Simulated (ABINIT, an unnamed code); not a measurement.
# Quasiparticle gap of LiF (P6_3mc) in ABINIT, part 2 of 3

Aim: the G0W0 gap of LiF (P6_3mc) on LDA, step by step.

ABINIT 10.8.3.22 (patched build); LDA and many-body steps on it, plane waves. Known limits of the many-body steps: not at the basis limit; coarse k mesh.

So far. Step 2 (Ground state): The gap is direct, at Γ.

**3. Bands along the symmetry lines**

Level of this step: DFT, LDA, plane waves, norm-conserving pseudopotentials (ABINIT).

Levels along a band path, at the cheap level, show where the edges lie and whether the meshes to come will hold them.

File run.abi:

```
acell 3*1.0 Angstrom
rprim 
  3.060939817494 -0.000000000024 0.000000000000
  -1.530469908727 2.650851641417 0.000000000000
  0.000000000000 0.000000000000 4.807324570000
ntypat 2
znucl 3 9
natom 4
typat 1 1 2 2
xred 
  0.333333333333 0.666666666667 0.381154260000
  0.666666666667 0.333333333333 0.881154260000
  0.333333333333 0.666666666667 0.993843740000
  0.666666666667 0.333333333333 0.493843740000
pp_dirpath "pseudos"
pseudos "Li.upf, F.upf"
ecut 36
iscf -2
irdden 1
kptopt 0
nkpt 75
kpt 
  0.00000000 0.00000000 0.00000000
  0.06250000 0.00000000 0.00000000
  0.12500000 0.00000000 0.00000000
  0.18750000 0.00000000 0.00000000
  0.25000000 0.00000000 0.00000000
  0.31250000 0.00000000 0.00000000
  0.37500000 0.00000000 0.00000000
  0.43750000 0.00000000 0.00000000
  0.50000000 0.00000000 0.00000000
  0.47916667 0.04166667 0.00000000
  0.45833333 0.08333333 0.00000000
  0.43750000 0.12500000 0.00000000
  0.41666666 0.16666666 0.00000000
  0.39583333 0.20833333 0.00000000
  0.37500000 0.25000000 0.00000000
  0.35416666 0.29166666 0.00000000
  0.33333333 0.33333333 0.00000000
  0.29166666 0.29166666 0.00000000
  0.25000000 0.25000000 0.00000000
  0.20833333 0.20833333 0.00000000
  0.16666666 0.16666666 0.00000000
  0.12500000 0.12500000 0.00000000
  0.08333333 0.08333333 0.00000000
  0.04166667 0.04166667 0.00000000
  0.00000000 0.00000000 0.00000000
  0.00000000 0.00000000 0.06250000
  0.00000000 0.00000000 0.12500000
  0.00000000 0.00000000 0.18750000
  0.00000000 0.00000000 0.25000000
  0.00000000 0.00000000 0.31250000
  0.00000000 0.00000000 0.37500000
  0.00000000 0.00000000 0.43750000
  0.00000000 0.00000000 0.50000000
  0.06250000 0.00000000 0.50000000
  0.12500000 0.00000000 0.50000000
  0.18750000 0.00000000 0.50000000
  0.25000000 0.00000000 0.50000000
  0.31250000 0.00000000 0.50000000
  0.37500000 0.00000000 0.50000000
  0.43750000 0.00000000 0.50000000
  0.50000000 0.00000000 0.50000000
  0.47916667 0.04166667 0.50000000
  0.45833333 0.08333333 0.50000000
  0.43750000 0.12500000 0.50000000
  0.41666666 0.16666666 0.50000000
  0.39583333 0.20833333 0.50000000
  0.37500000 0.25000000 0.50000000
  0.35416666 0.29166666 0.50000000
  0.33333333 0.33333333 0.50000000
  0.29166666 0.29166666 0.50000000
  0.25000000 0.25000000 0.50000000
  0.20833333 0.20833333 0.50000000
  0.16666666 0.16666666 0.50000000
  0.12500000 0.12500000 0.50000000
  0.08333333 0.08333333 0.50000000
  0.04166667 0.04166667 0.50000000
  0.00000000 0.00000000 0.50000000
  0.50000000 0.00000000 0.50000000
  0.50000000 0.00000000 0.43750000
  0.50000000 0.00000000 0.37500000
  0.50000000 0.00000000 0.31250000
  0.50000000 0.00000000 0.25000000
  0.50000000 0.00000000 0.18750000
  0.50000000 0.00000000 0.12500000
  0.50000000 0.00000000 0.06250000
  0.50000000 0.00000000 0.00000000
  0.33333333 0.33333333 0.50000000
  0.33333333 0.33333333 0.43750000
  0.33333333 0.33333333 0.37500000
  0.33333333 0.33333333 0.31250000
  0.33333333 0.33333333 0.25000000
  0.33333333 0.33333333 0.18750000
  0.33333333 0.33333333 0.12500000
  0.33333333 0.33333333 0.06250000
  0.33333333 0.33333333 0.00000000
istwfk *1
nband 17
nbdbuf 2
tolwfr 1e-08
nstep 40
prtwf 0
prtvol 0
indata_prefix "in"
outdata_prefix "out"
tmpdata_prefix "tmp"
```

On the command line:

```
$ abinit run.abi > log
```

Numbers of over 12 decimals in the logs are rounded to 6 here.

The log of the run:

```text
.Version 10.8.3.22 of ABINIT. v10.8.2 released Aug 2026.

 Symmetries : space group P6_3 m c (#186); Bravais hP (primitive hexag.)
[... echo of the input left out ...]
== DATASET  1 ==================================================================
-   mpi_nproc: 1, omp_nthreads: -1 (-1 if OMP is not activated)

--- !DatasetInfo
iteration_state: {dtset: 1, }
dimensions: {natom: 4, nkpt: 75, mband: 17, nsppol: 1, nspinor: 1, nspden: 1, mpw: 2751, }
cutoff_energies: {ecut:  36.0, pawecutdg:  -1.0, }
electrons: {nelect:   2.00000000E+01, charge:   0.00000000E+00, occopt:   1.00000000E+00, tsmear:   1.00000000E-02, }

 Real(R)+Recip(G) space primitive vectors, cartesian coordinates (Bohr,Bohr^-1):
 R(1)=  5.7843379  0.0000000  0.0000000  G(1)=  0.1728806  0.0998127  0.0000000
 R(2)= -2.8921690  5.0093836  0.0000000  G(2)=  0.0000000  0.1996254  0.0000000
 R(3)=  0.0000000  0.0000000  9.0845268  G(3)=  0.0000000  0.0000000  0.1100773
 Unit cell volume ucvol=  2.6323296E+02 bohr^3
 Angles (23,13,12)=  9.00000000E+01  9.00000000E+01  1.20000000E+02 degrees

 getcut: wavevector=  0.0000  0.0000  0.0000  ngfft=  32  32  50
         ecut(hartree)=     36.000   => boxcut(ratio)=   2.03775

--- Pseudopotential description ------------------------------------------------
- Li Generated using ONCVPSP code by D. R. Hamann
-  3.00000   3.00000  180309                  znucl, zion, pspdat
12 -1012 1 -1 1944                            pspcod,pspxc,lmax,lloc,mmax
     nproj     2     2     0
  pspatm : epsatm=    2.61415252
         --- l  ekb(1:nproj) -->
             0   -4.854561   -1.448487
             1   -2.179236   -0.444438
 pspatm: atomic psp has been read  and splines computed

- F Generated using ONCVPSP code by D. R. Hamann
-  9.00000   7.00000  201202                  znucl, zion, pspdat
12 -1012 2 -1 824                             pspcod,pspxc,lmax,lloc,mmax
     nproj     2     2     1
  pspatm : epsatm=    4.94580260
         --- l  ekb(1:nproj) -->
             0    6.487052    1.061847
[...]
2   -2.364936
 pspatm: atomic psp has been read  and splines computed

--------------------------------------------------------------------------------

================================================================================
 prteigrs : about to open file out_EIG
 Non-SCF case, kpt    1 (  0.00000  0.00000  0.00000), residuals and eigenvalues=
  4.89E-09  8.43E-10  2.28E-09  3.43E-09  5.02E-09  2.32E-09  6.09E-09  5.76E-09
  8.84E-09  8.23E-09  2.05E-09  7.52E-09  9.61E-09  3.28E-09  6.97E-09  1.36E-07
  1.58E-04
 -1.5411E+00 -1.5392E+00 -7.9874E-01 -7.8975E-01 -1.8464E-01 -1.1891E-01
 -1.1891E-01 -1.0671E-01 -1.0671E-01 -1.0110E-01  1.7925E-01  3.3405E-01
  4.5524E-01  5.7215E-01  5.7215E-01  6.1217E-01  6.1230E-01
 Non-SCF case, kpt    2 (  0.06250  0.00000  0.00000), residuals and eigenvalues=
[...]
Non-SCF case, kpt   74 (  0.33333  0.33333  0.06250), residuals and eigenvalues=
[...]
4.1763E-01  4.1763E-01  5.4441E-01  5.4441E-01  5.5800E-01
 Non-SCF case, kpt   75 (  0.33333  0.33333  0.00000), residuals and eigenvalues=
[...]
-1.5390E+00 -1.5390E+00 -7.9054E-01 -7.9054E-01 -1.8084E-01 -1.4613E-01
 -1.4613E-01 -1.4014E-01 -1.2425E-01 -1.2425E-01  3.3306E-01  3.7704E-01
  4.1922E-01  4.1922E-01  5.4276E-01  5.4276E-01  5.5523E-01

--- !ResultsGS
iteration_state: {dtset: 1, }
comment   : Summary of ground state results
lattice_vectors:
- [  5.7843379,  -0.0000000,   0.0000000, ]
- [ -2.8921690,   5.0093836,   0.0000000, ]
- [  0.0000000,   0.0000000,   9.0845268, ]
lattice_lengths: [   5.78434,    5.78434,    9.08453, ]
lattice_angles: [ 90.000,  90.000, 120.000, ] # degrees, (23, 13, 12)
lattice_volume:   2.6323296E+02
convergence: {deltae:  0.000E+00, res2:  0.000E+00, residm:  9.970E-09, diffor:  0.000E+00, }
etotal    :  -6.36546068E+01
entropy   :   0.00000000E+00
fermie    :  -1.01102758E-01
cartesian_stress_tensor: null
pressure_GPa: null
xred      :
- [  3.3333E-01,   6.6667E-01,   3.8115E-01, Li]
- [  6.6667E-01,   3.3333E-01,   8.8115E-01, Li]
- [  3.3333E-01,   6.6667E-01,   9.9384E-01,  F]
- [  6.6667E-01,   3.3333E-01,   4.9384E-01,  F]
cartesian_forces: null
force_length_stats: {min: null, max: null, mean: null, }

 Integrated electronic density in atomic spheres:
 ------------------------------------------------
 Atom  Sphere_radius  Integrated_density
[...]
================================================================================

 ----iterations are completed or convergence reached----

 Mean square residual over all n,k,spin=   41.789E-10; max=  99.698E-10
 reduced coordinates (array xred) for    4 atoms
[...]
0.333333333333      0.666666666667      0.993843740000
       0.666666666667      0.333333333333      0.493843740000

 cartesian coordinates (angstrom) at end:
    1      1.333e-11     1.767234     1.832332
    2      1.530470     0.883617     4.235995
    3      1.333e-11     1.767234     4.777729
    4      1.530470     0.883617     2.374067
 length scales=  1.889726125908  1.889726125908  1.889726125908 bohr
              =  1.000000000000  1.000000000000  1.000000000000 angstroms
 prteigrs : about to open file out_EIG
 Eigenvalues (hartree) for nkpt=  75  k points:
 kpt#   1, nband= 17, wtk=  1.00000, kpt=  0.0000  0.0000  0.0000 (reduced coord)
[...]
kpt#   2, nband= 17, wtk=  1.00000, kpt=  0.0625  0.0000  0.0000 (reduced coord)
[...]
kpt#   3, nband= 17, wtk=  1.00000, kpt=  0.1250  0.0000  0.0000 (reduced coord)
[...]
kpt#  74, nband= 17, wtk=  1.00000, kpt=  0.3333  0.3333  0.0625 (reduced coord)
[...]
0.55800
 kpt#  75, nband= 17, wtk=  1.00000, kpt=  0.3333  0.3333  0.0000 (reduced coord)
  -1.53899   -1.53899   -0.79054   -0.79054   -0.18084   -0.14613   -0.14613   -0.14014
  -0.12425   -0.12425    0.33306    0.37704    0.41922    0.41922    0.54276    0.54276
   0.55523

== END DATASET(S) ==============================================================
================================================================================

 -outvars: echo values of variables after computation  --------
            nband          17
             nkpt          75
          spgroup         186
 [... the other variables as echoed above ...]

 Calculation completed.
```

This step gave:

| Property | Result |
| --- | --- |
| gap | 7.629 eV |
| k of the valence top | 0, 0, 0 |
| k of the conduction bottom | 0, 0, 0 |
| least direct gap | 7.629 eV |

The gap is 7.629 eV, as in the run before at this level.

The electronic bands at the labelled points (eV, zero at the top of the highest filled band):

| point | band 7 | band 8 | band 9 | band 10 | band 11 | band 12 | band 13 | band 14 |
| --- | --- | --- | --- | --- | --- | --- | --- | --- |
| Γ | -0.48 | -0.15 | -0.15 | 0.00 | 7.63 | 11.84 | 15.14 | 18.32 |
| halfway | -0.79 | -0.77 | -0.27 | -0.19 | 8.94 | 12.45 | 14.60 | 16.53 |
| M | -1.07 | -1.05 | -0.57 | -0.40 | 10.99 | 11.95 | 14.71 | 14.79 |
| halfway | -1.26 | -0.79 | -0.73 | -0.50 | 11.35 | 12.39 | 14.38 | 14.77 |
| K | -1.23 | -1.06 | -0.63 | -0.63 | 11.81 | 13.01 | 14.16 | 14.16 |
| halfway | -0.92 | -0.62 | -0.43 | -0.24 | 9.34 | 12.53 | 14.97 | 15.76 |
| Γ | -0.48 | -0.15 | -0.15 | 0.00 | 7.63 | 11.84 | 15.14 | 18.32 |
| halfway | -0.44 | -0.37 | -0.20 | -0.20 | 8.10 | 10.87 | 16.01 | 18.35 |
| A | -0.32 | -0.32 | -0.32 | -0.32 | 9.31 | 9.31 | 17.41 | 17.41 |
| halfway | -0.58 | -0.58 | -0.53 | -0.53 | 10.03 | 10.03 | 16.03 | 16.03 |
| L | -0.73 | -0.73 | -0.59 | -0.59 | 10.93 | 10.93 | 14.71 | 14.71 |
| halfway | -1.07 | -1.07 | -0.44 | -0.44 | 11.42 | 11.42 | 14.18 | 14.18 |
| H | -1.37 | -1.37 | -0.39 | -0.39 | 12.26 | 12.26 | 13.26 | 13.26 |
| halfway | -0.78 | -0.78 | -0.46 | -0.46 | 10.28 | 10.28 | 15.70 | 15.70 |
| A | -0.32 | -0.32 | -0.32 | -0.32 | 9.31 | 9.31 | 17.41 | 17.41 |
| jump to L | -0.73 | -0.73 | -0.59 | -0.59 | 10.93 | 10.93 | 14.71 | 14.71 |
| halfway | -0.96 | -0.90 | -0.50 | -0.49 | 10.94 | 11.39 | 14.66 | 14.94 |
| M | -1.07 | -1.05 | -0.57 | -0.40 | 10.99 | 11.95 | 14.71 | 14.79 |
| jump to H | -1.37 | -1.37 | -0.39 | -0.39 | 12.26 | 12.26 | 13.26 | 13.26 |
| halfway | -1.31 | -1.24 | -0.50 | -0.50 | 11.93 | 12.72 | 13.66 | 13.66 |
| K | -1.23 | -1.06 | -0.63 | -0.63 | 11.81 | 13.01 | 14.16 | 14.16 |

**4. Empty states on the mesh, 3×3×2 mesh, 33 bands**

The sums over transitions need many empty states on a uniform mesh; this step solves for them.

File run.abi:

```
acell 3*1.0 Angstrom
rprim 
  3.060939817494 -0.000000000024 0.000000000000
  -1.530469908727 2.650851641417 0.000000000000
  0.000000000000 0.000000000000 4.807324570000
ntypat 2
znucl 3 9
natom 4
typat 1 1 2 2
xred 
  0.333333333333 0.666666666667 0.381154260000
  0.666666666667 0.333333333333 0.881154260000
  0.333333333333 0.666666666667 0.993843740000
  0.666666666667 0.333333333333 0.493843740000
pp_dirpath "pseudos"
pseudos "Li.upf, F.upf"
ecut 36
ngkpt 3 3 2
nshiftk 1
shiftk 0 0 0
kptopt 1
chksymbreak 0
iscf -2
irdden 1
istwfk *1
nband 33
nbdbuf 4
tolwfr 1e-09
nstep 60
prtvol 0
indata_prefix "in"
outdata_prefix "out"
tmpdata_prefix "tmp"
```

On the command line:

```
$ abinit run.abi > log
```

The log of the run:

```text
.Version 10.8.3.22 of ABINIT. v10.8.2 released Aug 2026.

 Symmetries : space group P6_3 m c (#186); Bravais hP (primitive hexag.)
[... echo of the input left out ...]
== DATASET  1 ==================================================================
-   mpi_nproc: 1, omp_nthreads: -1 (-1 if OMP is not activated)

--- !DatasetInfo
iteration_state: {dtset: 1, }
dimensions: {natom: 4, nkpt: 6, mband: 33, nsppol: 1, nspinor: 1, nspden: 1, mpw: 2730, }
cutoff_energies: {ecut:  36.0, pawecutdg:  -1.0, }
electrons: {nelect:   2.00000000E+01, charge:   0.00000000E+00, occopt:   1.00000000E+00, tsmear:   1.00000000E-02, }

 Real(R)+Recip(G) space primitive vectors, cartesian coordinates (Bohr,Bohr^-1):
 R(1)=  5.7843379  0.0000000  0.0000000  G(1)=  0.1728806  0.0998127  0.0000000
 R(2)= -2.8921690  5.0093836  0.0000000  G(2)=  0.0000000  0.1996254  0.0000000
 R(3)=  0.0000000  0.0000000  9.0845268  G(3)=  0.0000000  0.0000000  0.1100773
 Unit cell volume ucvol=  2.6323296E+02 bohr^3
 Angles (23,13,12)=  9.00000000E+01  9.00000000E+01  1.20000000E+02 degrees

 getcut: wavevector=  0.0000  0.0000  0.0000  ngfft=  32  32  50
         ecut(hartree)=     36.000   => boxcut(ratio)=   2.03775

--- Pseudopotential description ------------------------------------------------
- Li Generated using ONCVPSP code by D. R. Hamann
-  3.00000   3.00000  180309                  znucl, zion, pspdat
12 -1012 1 -1 1944                            pspcod,pspxc,lmax,lloc,mmax
     nproj     2     2     0
  pspatm : epsatm=    2.61415252
         --- l  ekb(1:nproj) -->
             0   -4.854561   -1.448487
             1   -2.179236   -0.444438
 pspatm: atomic psp has been read  and splines computed

- F Generated using ONCVPSP code by D. R. Hamann
-  9.00000   7.00000  201202                  znucl, zion, pspdat
12 -1012 2 -1 824                             pspcod,pspxc,lmax,lloc,mmax
     nproj     2     2     1
  pspatm : epsatm=    4.94580260
         --- l  ekb(1:nproj) -->
             0    6.487052    1.061847
[...]
2   -2.364936
 pspatm: atomic psp has been read  and splines computed

--------------------------------------------------------------------------------

================================================================================
 prteigrs : about to open file out_EIG
 Non-SCF case, kpt    1 (  0.00000  0.00000  0.00000), residuals and eigenvalues=
  2.10E-10  1.55E-10  4.77E-10  1.51E-10  1.08E-10  4.47E-10  5.92E-10  2.44E-10
  8.87E-11  6.98E-10  1.19E-10  1.53E-10  1.83E-10  2.73E-10  3.29E-10  6.64E-11
  8.42E-10  8.30E-10  4.68E-10  6.11E-10  5.57E-11  5.48E-10  7.15E-11  1.20E-10
[...]
1.45E-08
 -1.5411E+00 -1.5392E+00 -7.9874E-01 -7.8975E-01 -1.8464E-01 -1.1891E-01
 -1.1891E-01 -1.0671E-01 -1.0671E-01 -1.0110E-01  1.7925E-01  3.3405E-01
  4.5524E-01  5.7215E-01  5.7215E-01  6.1217E-01  6.1217E-01  6.3686E-01
  7.6606E-01  7.9111E-01  7.9111E-01  8.9303E-01  8.9303E-01  9.2429E-01
  1.0462E+00  1.0462E+00  1.0512E+00  1.1316E+00  1.1426E+00  1.1426E+00
[...]
prteigrs : prtvol=0 or 1, do not print more k-points.

--- !ResultsGS
iteration_state: {dtset: 1, }
comment   : Summary of ground state results
lattice_vectors:
- [  5.7843379,  -0.0000000,   0.0000000, ]
- [ -2.8921690,   5.0093836,   0.0000000, ]
- [  0.0000000,   0.0000000,   9.0845268, ]
lattice_lengths: [   5.78434,    5.78434,    9.08453, ]
lattice_angles: [ 90.000,  90.000, 120.000, ] # degrees, (23, 13, 12)
lattice_volume:   2.6323296E+02
convergence: {deltae:  0.000E+00, res2:  0.000E+00, residm:  9.921E-10, diffor:  0.000E+00, }
etotal    :  -6.36546068E+01
entropy   :   0.00000000E+00
fermie    :  -1.01102758E-01
cartesian_stress_tensor: null
pressure_GPa: null
xred      :
- [  3.3333E-01,   6.6667E-01,   3.8115E-01, Li]
- [  6.6667E-01,   3.3333E-01,   8.8115E-01, Li]
- [  3.3333E-01,   6.6667E-01,   9.9384E-01,  F]
- [  6.6667E-01,   3.3333E-01,   4.9384E-01,  F]
cartesian_forces: null
force_length_stats: {min: null, max: null, mean: null, }

 Integrated electronic density in atomic spheres:
 ------------------------------------------------
 Atom  Sphere_radius  Integrated_density
[...]
================================================================================

 ----iterations are completed or convergence reached----

 Mean square residual over all n,k,spin=   35.932E-11; max=  99.206E-11
 reduced coordinates (array xred) for    4 atoms
[...]
0.333333333333      0.666666666667      0.993843740000
       0.666666666667      0.333333333333      0.493843740000

 cartesian coordinates (angstrom) at end:
    1      1.333e-11     1.767234     1.832332
    2      1.530470     0.883617     4.235995
    3      1.333e-11     1.767234     4.777729
    4      1.530470     0.883617     2.374067
 length scales=  1.889726125908  1.889726125908  1.889726125908 bohr
              =  1.000000000000  1.000000000000  1.000000000000 angstroms
 prteigrs : about to open file out_EIG
 Eigenvalues (hartree) for nkpt=   6  k points:
 kpt#   1, nband= 33, wtk=  0.05556, kpt=  0.0000  0.0000  0.0000 (reduced coord)
[...]
0.61217    0.63686    0.76606    0.79111    0.79111    0.89303    0.89303    0.92429
   1.04621    1.04621    1.05123    1.13156    1.14260    1.14260    1.21148    1.27372
   1.37949
 prteigrs : prtvol=0 or 1, do not print more k-points.

== END DATASET(S) ==============================================================
================================================================================

 -outvars: echo values of variables after computation  --------
            nband          33
             nkpt           6
          spgroup         186
 [... the other variables as echoed above ...]

 Calculation completed.
```

Numbers from this step:

```
gap                                                           : 7.629 eV
k of the valence top                                          : 0, 0, 0
k of the conduction bottom                                    : 0, 0, 0
least direct gap                                              : 7.629 eV
k points computed                                             : 6
lowest point of the top converged band, above the valence top : 32.48 eV
```

On this mesh the gap is 7.629 eV.

(Continued in part 3 of 3.)

[Paths, hosts, dates, memory and timing lines, banners, echoed tables and standing remarks are left out of the program output.]

[Logs are printed without paths, hosts, clocks, repeated set-up lines and the standing remarks that a program may print on its own settings, such as how far it seeks lower states.]

[Runs of the session that timed out or met a known fault of the program may be left out.]

[Hosts, paths, dates, database ids (printed as entryN), source tags and the programs' standing remarks are cut or masked in the printed files.]

[G0W0 gaps are taken among the corrected bands and points alone; a level outside them can change the order at an edge.]

[Where the unnamed code stands beside ABINIT at settings called matched, ABINIT's density can come from a denser mesh and the files from another edition; pairs whose starting gaps differed by over 0.03 eV were left out, so agreement reads better than it is.]
